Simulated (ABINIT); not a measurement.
**CaF2 (Fm-3m): refractive index against wavelength**

The refractive index of CaF2 (Fm-3m) below the direct gap (7.21 eV on the mesh) is read from one computed spectrum, n = √(Re ε).

It takes space group Fm-3m (No. 225, cubic). The conventional cell has a = 5.462 Å, b = 5.462 Å, c = 5.462 Å, α = 90.00°, β = 90.00°, γ = 90.00°. Ca on site a has 8 F at 2.37 Å as nearest neighbours. F on site c has 4 Ca at 2.37 Å as nearest neighbours.

Method: ABINIT 10.8.3, LDA, independent particles, k-mesh 10×10×10, Lorentzian half width 0.04 eV.

Launch of the response step: `optic optic.abi`. The run took 44 s, its band step included, on 4 threads of Arm Neoverse V2 (shared host).

```
wavelength (nm)  photon energy E (eV)       n
            532                 2.331  1.5348
            450                 2.755  1.5415
            405                 3.061  1.5472
            365                 3.397  1.5545
            308                 4.025  1.5711
            266                 4.661       ?
            248                 4.999  1.6073
```

In the single-oscillator model n² − 1 = E₀E_d/(E₀² − E²), so 1/(n² − 1) = E₀/E_d − E²/(E₀E_d) is linear in E².

Working, on the rows shown:

| x = E² (eV²) | y = 1/(n² − 1) |
| --- | --- |
| 5.43137 | 0.737675 |
| 7.59115 | 0.726627 |
| 9.37179 | 0.717449 |
| 11.5384 | 0.70598 |
| 16.2043 | 0.681034 |
| 24.9936 | 0.631547 |

Means: x̄ = 12.522, ȳ = 0.70005. Σ(x − x̄)(y − ȳ) = -1.383, Σ(x − x̄)² = 254.6. Slope = -1.383 / 254.6 = -0.005432; intercept = ȳ − slope · x̄ = 0.76807. Turned back into n, the line misses the rows shown by at most 0.00068.

Question: What does the fit predict for the withheld row, and how well does it do?

Answer: At x = 21.725 the line gives y = 0.65006, that is 1.5932. The run gave 1.5930, so the interpolation is off by 0.00021, 0.3 % of the range in the table.

Refitted with all rows, the slope is -0.005425 and the intercept 0.76801. These give E₀ = √(intercept/−slope) = 11.90 eV and E_d = E₀/intercept = 15.5 eV; E₀ is 1.7 times the direct gap. The electronic limit at long wavelengths, without lattice vibrations, is n = √(1 + 1/intercept) = 1.517. Excitons are left out and so are local fields; LDA gaps are as a rule too small. The values come from a sum over the points of one k-mesh and carry its error, which grows as the direct gap shrinks.

[Logs are printed without paths, hosts, clocks, repeated set-up lines and the standing remarks that a program may print on its own settings, such as how far it seeks lower states.]
